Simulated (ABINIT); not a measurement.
# LiBr (Fm-3m): G0W0 with ABINIT, start to end, part 2 of 3

How does a plane-wave GW calculation on LiBr (Fm-3m) run from the first input to the gap?

ABINIT 10.8.3; PBE and many-body steps on it, plane waves. Known limits of the many-body steps: not at the basis limit; no spin-orbit coupling; coarse k mesh.

So far. Step 2 (Ground state): The gap is direct, at Γ.

### 3. Bands along the symmetry lines

Level of this step: DFT, PBE, plane waves, norm-conserving pseudopotentials (ABINIT).

The cheap functional maps the bands first; the places of the edges decide which points the dearer methods must see.

The input, run.abi:

```
acell 3*1.0 Angstrom
rprim 
  0.000000000000 2.750650000000 2.750650000000
  2.750650000000 0.000000000000 2.750650000000
  2.750650000000 2.750650000000 0.000000000000
ntypat 2
znucl 3 35
natom 2
typat 1 2
xred 
  0.000000000000 0.000000000000 0.000000000000
  0.500000000000 0.500000000000 0.500000000000
pp_dirpath "pseudos"
pseudos "Li.upf, Br.upf"
ecut 33
iscf -2
irdden 1
kptopt 0
nkpt 50
kpt 
  0.00000000 0.00000000 0.00000000
  0.06250000 0.00000000 0.06250000
  0.12500000 0.00000000 0.12500000
  0.18750000 0.00000000 0.18750000
  0.25000000 0.00000000 0.25000000
  0.31250000 0.00000000 0.31250000
  0.37500000 0.00000000 0.37500000
  0.43750000 0.00000000 0.43750000
  0.50000000 0.00000000 0.50000000
  0.51562500 0.03125000 0.51562500
  0.53125000 0.06250000 0.53125000
  0.54687500 0.09375000 0.54687500
  0.56250000 0.12500000 0.56250000
  0.57812500 0.15625000 0.57812500
  0.59375000 0.18750000 0.59375000
  0.60937500 0.21875000 0.60937500
  0.62500000 0.25000000 0.62500000
  0.37500000 0.37500000 0.75000000
  0.32812500 0.32812500 0.65625000
  0.28125000 0.28125000 0.56250000
  0.23437500 0.23437500 0.46875000
  0.18750000 0.18750000 0.37500000
  0.14062500 0.14062500 0.28125000
  0.09375000 0.09375000 0.18750000
  0.04687500 0.04687500 0.09375000
  0.00000000 0.00000000 0.00000000
  0.06250000 0.06250000 0.06250000
  0.12500000 0.12500000 0.12500000
  0.18750000 0.18750000 0.18750000
  0.25000000 0.25000000 0.25000000
  0.31250000 0.31250000 0.31250000
  0.37500000 0.37500000 0.37500000
  0.43750000 0.43750000 0.43750000
  0.50000000 0.50000000 0.50000000
  0.50000000 0.46875000 0.53125000
  0.50000000 0.43750000 0.56250000
  0.50000000 0.40625000 0.59375000
  0.50000000 0.37500000 0.62500000
  0.50000000 0.34375000 0.65625000
  0.50000000 0.31250000 0.68750000
  0.50000000 0.28125000 0.71875000
  0.50000000 0.25000000 0.75000000
  0.50000000 0.21875000 0.71875000
  0.50000000 0.18750000 0.68750000
  0.50000000 0.15625000 0.65625000
  0.50000000 0.12500000 0.62500000
  0.50000000 0.09375000 0.59375000
  0.50000000 0.06250000 0.56250000
  0.50000000 0.03125000 0.53125000
  0.50000000 0.00000000 0.50000000
istwfk *1
nband 12
nbdbuf 2
tolwfr 1e-08
nstep 40
prtwf 0
prtvol 0
indata_prefix "in"
outdata_prefix "out"
tmpdata_prefix "tmp"
```

Command:

```
> OMP_NUM_THREADS=1 mpirun -n 4 abinit run.abi > log
```

Numbers of over 12 decimals in the logs are rounded to 6 here.

Output:

```text
.Version 10.8.3 of ABINIT. v10.8.2 released Aug 2026.

 Symmetries : space group Fm -3 m (#225); Bravais cF (face-center cubic)
[... echo of the input left out ...]
== DATASET  1 ==================================================================
-   mpi_nproc: 4, omp_nthreads: 1 (-1 if OMP is not activated)

--- !DatasetInfo
iteration_state: {dtset: 1, }
dimensions: {natom: 2, nkpt: 50, mband: 12, nsppol: 1, nspinor: 1, nspden: 1, mpw: 2637, }
cutoff_energies: {ecut:  33.0, pawecutdg:  -1.0, }
electrons: {nelect:   1.00000000E+01, charge:   0.00000000E+00, occopt:   1.00000000E+00, tsmear:   1.00000000E-02, }

 Real(R)+Recip(G) space primitive vectors, cartesian coordinates (Bohr,Bohr^-1):
 R(1)=  0.0000000  5.1979752  5.1979752  G(1)= -0.0961913  0.0961913  0.0961913
 R(2)=  5.1979752  0.0000000  5.1979752  G(2)=  0.0961913 -0.0961913  0.0961913
 R(3)=  5.1979752  5.1979752  0.0000000  G(3)=  0.0961913  0.0961913 -0.0961913
 Unit cell volume ucvol=  2.8088762E+02 bohr^3
 Angles (23,13,12)=  6.00000000E+01  6.00000000E+01  6.00000000E+01 degrees

 getcut: wavevector=  0.0000  0.0000  0.0000  ngfft=  40  40  40
         ecut(hartree)=     33.000   => boxcut(ratio)=   2.10421

--- Pseudopotential description ------------------------------------------------
- Li Generated using ONCVPSP code by D. R. Hamann
-  3.00000   3.00000  171031                  znucl, zion, pspdat
12 -101130 1 -1 1944                          pspcod,pspxc,lmax,lloc,mmax
     nproj     2     2     0
  pspatm : epsatm=    2.74360059
         --- l  ekb(1:nproj) -->
             0   -4.951544   -1.544797
             1   -2.250661   -0.474685
 pspatm: atomic psp has been read  and splines computed

- Br Generated using ONCVPSP code by D. R. Hamann
- 35.00000   7.00000  171031                  znucl, zion, pspdat
12 -101130 2 -1 1098                          pspcod,pspxc,lmax,lloc,mmax
     nproj     2     2     2
  pspatm : epsatm=   11.64859065
         --- l  ekb(1:nproj) -->
             0    8.455549    0.878460
[...]
pspatm: atomic psp has been read  and splines computed

--------------------------------------------------------------------------------

================================================================================
 prteigrs : about to open file out_EIG
 Non-SCF case, kpt    1 (  0.00000  0.00000  0.00000), residuals and eigenvalues=
  2.47E-09  5.81E-09  1.33E-09  1.89E-09  5.30E-09  8.12E-09  2.68E-09  4.27E-09
  7.24E-09  7.81E-09  5.92E-08  1.03E-07
 -1.6073E+00 -4.7083E-01  2.2829E-02  2.2829E-02  2.2829E-02  2.0430E-01
  4.0939E-01  4.0939E-01  4.0939E-01  4.7298E-01  4.7298E-01  4.7298E-01
 Non-SCF case, kpt    2 (  0.06250  0.00000  0.06250), residuals and eigenvalues=
  7.03E-09  1.48E-09  3.19E-09  1.94E-09  3.64E-09  4.61E-09  6.64E-09  8.99E-10
  3.12E-09  3.66E-09  1.95E-09  3.57E-06
 -1.6072E+00 -4.7003E-01  1.7366E-02  2.0952E-02  2.0952E-02  2.1225E-01
[...]
Non-SCF case, kpt    3 (  0.12500  0.00000  0.12500), residuals and eigenvalues=
  4.49E-09  8.29E-09  9.25E-10  1.15E-09  1.68E-09  7.44E-09  2.08E-09  5.65E-09
  7.92E-09  9.27E-09  8.72E-09  9.05E-05
[...]
Non-SCF case, kpt   49 (  0.50000  0.03125  0.53125), residuals and eigenvalues=
[...]
Non-SCF case, kpt   50 (  0.50000  0.00000  0.50000), residuals and eigenvalues=
[...]
-1.6072E+00 -4.4658E-01 -8.2814E-02 -1.8860E-02 -1.8860E-02  2.5238E-01
  2.8458E-01  4.4981E-01  4.7990E-01  4.7990E-01  6.0339E-01  6.6821E-01

--- !ResultsGS
iteration_state: {dtset: 1, }
comment   : Summary of ground state results
lattice_vectors:
- [  0.0000000,   5.1979752,   5.1979752, ]
- [  5.1979752,   0.0000000,   5.1979752, ]
- [  5.1979752,   5.1979752,   0.0000000, ]
lattice_lengths: [   7.35105,    7.35105,    7.35105, ]
lattice_angles: [ 60.000,  60.000,  60.000, ] # degrees, (23, 13, 12)
lattice_volume:   2.8088762E+02
convergence: {deltae:  0.000E+00, res2:  0.000E+00, residm:  9.943E-09, diffor:  0.000E+00, }
etotal    :  -2.30510544E+01
entropy   :   0.00000000E+00
fermie    :   2.28292420E-02
cartesian_stress_tensor: null
pressure_GPa: null
xred      :
- [  0.0000E+00,   0.0000E+00,   0.0000E+00, Li]
- [  5.0000E-01,   5.0000E-01,   5.0000E-01, Br]
cartesian_forces: null
force_length_stats: {min: null, max: null, mean: null, }

 Integrated electronic density in atomic spheres:
 ------------------------------------------------
 Atom  Sphere_radius  Integrated_density
[...]
================================================================================

 ----iterations are completed or convergence reached----

 Mean square residual over all n,k,spin=   43.051E-10; max=  99.430E-10
 reduced coordinates (array xred) for    2 atoms
       0.000000000000      0.000000000000      0.000000000000
       0.500000000000      0.500000000000      0.500000000000

 cartesian coordinates (angstrom) at end:
[...]
length scales=  1.889726125908  1.889726125908  1.889726125908 bohr
              =  1.000000000000  1.000000000000  1.000000000000 angstroms
 prteigrs : about to open file out_EIG
 Eigenvalues (hartree) for nkpt=  50  k points:
 kpt#   1, nband= 12, wtk=  1.00000, kpt=  0.0000  0.0000  0.0000 (reduced coord)
[...]
kpt#   2, nband= 12, wtk=  1.00000, kpt=  0.0625  0.0000  0.0625 (reduced coord)
[...]
kpt#   3, nband= 12, wtk=  1.00000, kpt=  0.1250  0.0000  0.1250 (reduced coord)
[...]
kpt#  49, nband= 12, wtk=  1.00000, kpt=  0.5000  0.0313  0.5313 (reduced coord)
  -1.60719   -0.44659   -0.08235   -0.01972   -0.01886    0.25358    0.28634    0.44828
   0.47317    0.48074    0.60956    0.66665
 kpt#  50, nband= 12, wtk=  1.00000, kpt=  0.5000  0.0000  0.5000 (reduced coord)
  -1.60719   -0.44658   -0.08281   -0.01886   -0.01886    0.25238    0.28458    0.44981
   0.47990    0.47990    0.60339    0.66821

== END DATASET(S) ==============================================================
================================================================================

 -outvars: echo values of variables after computation  --------
            nband          12
             nkpt          50
          spgroup         225
 [... the other variables as echoed above ...]

 Calculation completed.
```

The job ended after 9.5 s (4 MPI ranks of Intel Xeon Platinum 8259CL at 2.50GHz (Skylake/Cascade Lake), shared host; peak memory 0.3 GiB; 37 s of CPU time).

This step gave:

| Quantity | Value |
| --- | --- |
| gap | 4.933 eV |
| k of the valence top | 0.0938, 0.0938, 0.1875 |
| k of the conduction bottom | 0, 0, 0 |
| least direct gap | 4.938 eV |

The gap is 4.933 eV, −0.005 eV from the run before at this level.

The electronic bands at the labelled points (eV, zero at the top of the highest filled band; v1 is the highest filled band, c1 the lowest empty one):

| point | v4 | v3 | v2 | v1 | c1 | c2 | c3 | c4 |
| --- | --- | --- | --- | --- | --- | --- | --- | --- |
| Γ | -13.44 | 0.00 | 0.00 | 0.00 | 4.93 | 10.51 | 10.51 | 10.51 |
| halfway | -13.13 | -1.59 | -0.62 | -0.62 | 7.16 | 8.25 | 8.36 | 11.05 |
| X | -12.78 | -2.88 | -1.14 | -1.14 | 6.24 | 7.12 | 11.61 | 12.43 |
| halfway | -12.78 | -2.78 | -1.38 | -1.07 | 6.42 | 7.54 | 11.30 | 11.59 |
| U | -12.80 | -2.49 | -1.85 | -0.86 | 6.64 | 8.73 | 10.30 | 10.57 |
| jump to K | -12.80 | -2.49 | -1.85 | -0.86 | 6.64 | 8.73 | 10.30 | 10.57 |
| halfway | -13.12 | -1.81 | -0.90 | -0.09 | 6.72 | 8.86 | 8.96 | 9.34 |
| Γ | -13.44 | 0.00 | 0.00 | 0.00 | 4.93 | 10.51 | 10.51 | 10.51 |
| halfway | -13.21 | -1.68 | -0.14 | -0.14 | 5.97 | 9.20 | 9.20 | 9.74 |
| L | -12.97 | -2.88 | -0.27 | -0.27 | 5.62 | 8.11 | 8.11 | 11.75 |
| halfway | -12.88 | -2.60 | -1.34 | -0.61 | 7.06 | 7.88 | 9.22 | 10.67 |
| W | -12.78 | -2.14 | -2.14 | -1.14 | 8.01 | 8.57 | 9.45 | 9.45 |
| halfway | -12.78 | -2.68 | -1.47 | -1.14 | 6.76 | 7.83 | 10.60 | 10.98 |
| X | -12.78 | -2.88 | -1.14 | -1.14 | 6.24 | 7.12 | 11.61 | 12.43 |

The electronic bands as a text plot (rows in eV, shown from -8.0 to 10.6 only):

```
   10.2 |++++     +       ++       ++++++++  ++        ++  ++
    9.4 |  ++   ++         ++++++++++    ++++         +++++ +
    8.6 |    +++         ++ +++++            +++    ++   ++++
    7.9 |     ++++     ++                       ++++++++++++ ++
    7.1 |     +++++++++    ++++++                     +     ++ ++
    6.3 |    +    +++++++++      ++         +       ++        +++
    5.5 |  ++                      +++   +++ +++++++
    4.8 |++                           +++
    4.0 |
    3.2 |
    2.4 |
    1.7 |
    0.9 |
    0.1 |****                 *******************
   -0.7 |  ********     ******  *****    **      ********
   -1.4 |    ***   *******  **** **        **         ** ********
   -2.2 |       ***      ********            ***       ******
   -3.0 |          ******                       *******      ****
   -3.7 |
   -4.5 |
   -5.3 |
   -6.1 |
   -6.8 |
   -7.6 |
         Γ           X  U|K            Γ         L        W     X
```

### 4. Empty states on the mesh, 4×4×4 mesh, 40 bands

The sums over transitions need many empty states on a uniform mesh; this step solves for them.

The input, run.abi:

```
acell 3*1.0 Angstrom
rprim 
  0.000000000000 2.750650000000 2.750650000000
  2.750650000000 0.000000000000 2.750650000000
  2.750650000000 2.750650000000 0.000000000000
ntypat 2
znucl 3 35
natom 2
typat 1 2
xred 
  0.000000000000 0.000000000000 0.000000000000
  0.500000000000 0.500000000000 0.500000000000
pp_dirpath "pseudos"
pseudos "Li.upf, Br.upf"
ecut 33
ngkpt 4 4 4
nshiftk 1
shiftk 0 0 0
kptopt 1
chksymbreak 0
iscf -2
irdden 1
istwfk *1
nband 40
nbdbuf 4
tolwfr 1e-09
nstep 60
prtvol 0
indata_prefix "in"
outdata_prefix "out"
tmpdata_prefix "tmp"
```

Output:

```text
.Version 10.8.3 of ABINIT. v10.8.2 released Aug 2026.

 Symmetries : space group Fm -3 m (#225); Bravais cF (face-center cubic)
[... echo of the input left out ...]
== DATASET  1 ==================================================================
-   mpi_nproc: 4, omp_nthreads: 1 (-1 if OMP is not activated)

--- !DatasetInfo
iteration_state: {dtset: 1, }
dimensions: {natom: 2, nkpt: 8, mband: 40, nsppol: 1, nspinor: 1, nspden: 1, mpw: 2637, }
cutoff_energies: {ecut:  33.0, pawecutdg:  -1.0, }
electrons: {nelect:   1.00000000E+01, charge:   0.00000000E+00, occopt:   1.00000000E+00, tsmear:   1.00000000E-02, }

 Real(R)+Recip(G) space primitive vectors, cartesian coordinates (Bohr,Bohr^-1):
 R(1)=  0.0000000  5.1979752  5.1979752  G(1)= -0.0961913  0.0961913  0.0961913
 R(2)=  5.1979752  0.0000000  5.1979752  G(2)=  0.0961913 -0.0961913  0.0961913
 R(3)=  5.1979752  5.1979752  0.0000000  G(3)=  0.0961913  0.0961913 -0.0961913
 Unit cell volume ucvol=  2.8088762E+02 bohr^3
 Angles (23,13,12)=  6.00000000E+01  6.00000000E+01  6.00000000E+01 degrees

 getcut: wavevector=  0.0000  0.0000  0.0000  ngfft=  40  40  40
         ecut(hartree)=     33.000   => boxcut(ratio)=   2.10421

--- Pseudopotential description ------------------------------------------------
- Li Generated using ONCVPSP code by D. R. Hamann
-  3.00000   3.00000  171031                  znucl, zion, pspdat
12 -101130 1 -1 1944                          pspcod,pspxc,lmax,lloc,mmax
     nproj     2     2     0
  pspatm : epsatm=    2.74360059
         --- l  ekb(1:nproj) -->
             0   -4.951544   -1.544797
             1   -2.250661   -0.474685
 pspatm: atomic psp has been read  and splines computed

- Br Generated using ONCVPSP code by D. R. Hamann
- 35.00000   7.00000  171031                  znucl, zion, pspdat
12 -101130 2 -1 1098                          pspcod,pspxc,lmax,lloc,mmax
     nproj     2     2     2
  pspatm : epsatm=   11.64859065
         --- l  ekb(1:nproj) -->
             0    8.455549    0.878460
[...]
pspatm: atomic psp has been read  and splines computed

--------------------------------------------------------------------------------

================================================================================
 prteigrs : about to open file out_EIG
 Non-SCF case, kpt    1 (  0.00000  0.00000  0.00000), residuals and eigenvalues=
  9.78E-10  9.76E-10  5.79E-11  7.21E-11  5.61E-10  5.31E-10  1.29E-10  3.85E-10
  4.49E-10  1.07E-10  7.39E-11  4.14E-10  1.48E-10  3.34E-10  2.35E-10  1.22E-10
  1.34E-10  1.57E-10  5.47E-10  8.83E-11  1.17E-10  1.11E-10  5.65E-10  6.44E-10
[...]
-1.6073E+00 -4.7083E-01  2.2829E-02  2.2829E-02  2.2829E-02  2.0430E-01
  4.0939E-01  4.0939E-01  4.0939E-01  4.7298E-01  4.7298E-01  4.7298E-01
  5.0909E-01  5.0909E-01  5.3549E-01  8.4102E-01  1.1043E+00  1.1043E+00
  1.1043E+00  1.1262E+00  1.1262E+00  1.1262E+00  1.2458E+00  1.2458E+00
  1.2503E+00  1.2503E+00  1.2503E+00  1.4337E+00  1.4337E+00  1.4337E+00
  1.4821E+00  1.5348E+00  1.5348E+00  1.7013E+00  1.7013E+00  1.7013E+00
  1.7312E+00  1.7312E+00  1.7312E+00  1.7398E+00
 prteigrs : prtvol=0 or 1, do not print more k-points.

--- !ResultsGS
iteration_state: {dtset: 1, }
comment   : Summary of ground state results
lattice_vectors:
- [  0.0000000,   5.1979752,   5.1979752, ]
- [  5.1979752,   0.0000000,   5.1979752, ]
- [  5.1979752,   5.1979752,   0.0000000, ]
lattice_lengths: [   7.35105,    7.35105,    7.35105, ]
lattice_angles: [ 60.000,  60.000,  60.000, ] # degrees, (23, 13, 12)
lattice_volume:   2.8088762E+02
convergence: {deltae:  0.000E+00, res2:  0.000E+00, residm:  9.832E-10, diffor:  0.000E+00, }
etotal    :  -2.30510544E+01
entropy   :   0.00000000E+00
fermie    :   2.28292420E-02
cartesian_stress_tensor: null
pressure_GPa: null
xred      :
- [  0.0000E+00,   0.0000E+00,   0.0000E+00, Li]
- [  5.0000E-01,   5.0000E-01,   5.0000E-01, Br]
cartesian_forces: null
force_length_stats: {min: null, max: null, mean: null, }

 Integrated electronic density in atomic spheres:
 ------------------------------------------------
 Atom  Sphere_radius  Integrated_density
[...]
================================================================================

 ----iterations are completed or convergence reached----

 Mean square residual over all n,k,spin=   39.431E-11; max=  98.322E-11
 reduced coordinates (array xred) for    2 atoms
       0.000000000000      0.000000000000      0.000000000000
       0.500000000000      0.500000000000      0.500000000000

 cartesian coordinates (angstrom) at end:
    1      0.000000     0.000000     0.000000
    2      2.750650     2.750650     2.750650
 length scales=  1.889726125908  1.889726125908  1.889726125908 bohr
              =  1.000000000000  1.000000000000  1.000000000000 angstroms
 prteigrs : about to open file out_EIG
 Eigenvalues (hartree) for nkpt=   8  k points:
 kpt#   1, nband= 40, wtk=  0.01563, kpt=  0.0000  0.0000  0.0000 (reduced coord)
[...]
1.25034    1.25034    1.25034    1.43374    1.43374    1.43374    1.48205    1.53480
   1.53480    1.70130    1.70130    1.70130    1.73116    1.73116    1.73116    1.73982
 prteigrs : prtvol=0 or 1, do not print more k-points.

== END DATASET(S) ==============================================================
================================================================================

 -outvars: echo values of variables after computation  --------
            nband          40
             nkpt           8
          spgroup         225
 [... the other variables as echoed above ...]

 Calculation completed.
```

It took 8.5 s on 4 MPI ranks; peak memory 0.29 GiB.

Numbers from this step:

* gap: 4.938 eV
* k of the valence top: 0, 0, 0
* k of the conduction bottom: 0, 0, 0
* least direct gap: 4.938 eV
* k points computed: 8
* lowest point of the top converged band, above the valence top: 41.71 eV

On this mesh the gap is 4.938 eV.

### 5. Screening, 4×4×4 mesh, 36 bands, screening to 108.8 eV

The RPA dielectric matrix is built and inverted for each q.

This step: RPA screening on PBE, plane waves, norm-conserving pseudopotentials.

Changes to run.abi since step 4:

```diff
@@ -20,10 +20,11 @@
 chksymbreak 0
-iscf -2
-irdden 1
 istwfk *1
-nband 40
-nbdbuf 4
-tolwfr 1e-09
-nstep 60
-prtvol 0
+occopt 1
+irdwfk 1
+optdriver 3
+nband 36
+ecuteps 4
+inclvkb 2
+awtr 1
+symchi 1
 indata_prefix "in"
```

Output:

```text
.Version 10.8.3 of ABINIT. v10.8.2 released Aug 2026.

 Symmetries : space group Fm -3 m (#225); Bravais cF (face-center cubic)
[... echo of the input left out ...]
== DATASET  1 ==================================================================
-   mpi_nproc: 4, omp_nthreads: 1 (-1 if OMP is not activated)

--- !DatasetInfo
iteration_state: {dtset: 1, }
dimensions: {natom: 2, nkpt: 8, mband: 36, nsppol: 1, nspinor: 1, nspden: 1, mpw: 2637, }
cutoff_energies: {ecut:  33.0, pawecutdg:  -1.0, }
electrons: {nelect:   1.00000000E+01, charge:   0.00000000E+00, occopt:   1.00000000E+00, tsmear:   1.00000000E-02, }

 SCREENING: Calculation of the susceptibility and dielectric matrices

 Based on a program developped by R.W. Godby, V. Olevano, G. Onida, and L. Reining.
 Incorporated in ABINIT by V. Olevano, G.-M. Rignanese, and M. Torrent.
.Using double precision arithmetic ; gwpc =  8

[... cell and pseudopotentials left out ...]
--------------------------------------------------------------------------------

 ==== K-mesh for the wavefunctions ====
 Number of points in the irreducible wedge :     8
[... list of points left out ...]
 Together with 48 symmetry operations and time-reversal symmetry
 yields    64 points in the full Brillouin Zone.

 ==== Q-mesh for the screening function ====
 Number of points in the irreducible wedge :     8
[... list of points left out ...]
 Together with 48 symmetry operations and time-reversal symmetry
 yields    64 points in the full Brillouin Zone.

 setmesh: FFT mesh size selected  =    25x   25x   25
          total number of points  =        15625

 vcoul_init : cutoff-mode = AUXILIARY_FUNCTION
 q-points for optical limit:   1
     1)      0.000010    0.000020    0.000030

- screening: taking advantage of time-reversal symmetry
- Maximum band index for partially occupied states nbvw = 5
- Remaining bands to be divided among processors   nbcw = 31
- Number of bands treated by each node ~7

 Number of electrons calculated from density =   10.0000; Expected =   10.0000
 average of density, n =  0.035601
 r_s =    1.8857
 omega_plasma =   18.2008 [eV]

 calculating chi0 at frequencies [eV] :
  1    0.000000E+00    0.000000E+00
  2    0.000000E+00    1.820075E+01

--------------------------------------------------------------------------------
  q-point number  1        q = ( 0.000000, 0.000000, 0.000000) [r.l.u.]
--------------------------------------------------------------------------------
[... chi0 elements left out ...]
 For q-point:  0.000010 0.000020 0.000030
  dielectric constant =   3.3374
  dielectric constant without local fields =   3.9480

  Average fulfillment of the sum rule on Im[epsilon] for q-point    1 :     63.00  [%]
[... wings left out ...]
  q-point number  2        q = ( 0.250000, 0.000000, 0.000000) [r.l.u.]
--------------------------------------------------------------------------------
[... chi0 elements left out ...]
  Average fulfillment of the sum rule on Im[epsilon] for q-point    2 :     81.53  [%]

 [... 6 further q-points ...]
```

Elapsed: 4.7 s, on 4 MPI ranks; peak memory 0.45 GiB.

This step gave:

| Quantity | Value |
| --- | --- |
| ε∞ with local fields, on this mesh, along the program's q direction | 3.337 |
| the same without local fields | 3.948 |
| plasma frequency | 18.20 eV |
| plane waves in the screening matrix | 113 |

Local fields lower ε∞ by 15 %. On a Γ-centred mesh this coarse the value itself is usually too large, while a short band sum pulls it down.

[end of part 2 of 3]

[Paths, hosts, dates, memory and timing lines, banners, echoed tables and standing remarks are left out of the program output.]

[Logs are printed without paths, hosts, clocks, repeated set-up lines and the standing remarks that a program may print on its own settings, such as how far it seeks lower states.]

[Runs of the session that timed out or met a known fault of the program may be left out.]

[Hosts, paths, dates, database ids (printed as entryN), source tags and the programs' standing remarks are cut or masked in the printed files.]

[G0W0 gaps are taken among the corrected bands and points alone; a level outside them can change the order at an edge.]

[Where the unnamed code stands beside ABINIT at settings called matched, ABINIT's density can come from a denser mesh and the files from another edition; pairs whose starting gaps differed by over 0.03 eV were left out, so agreement reads better than it is.]
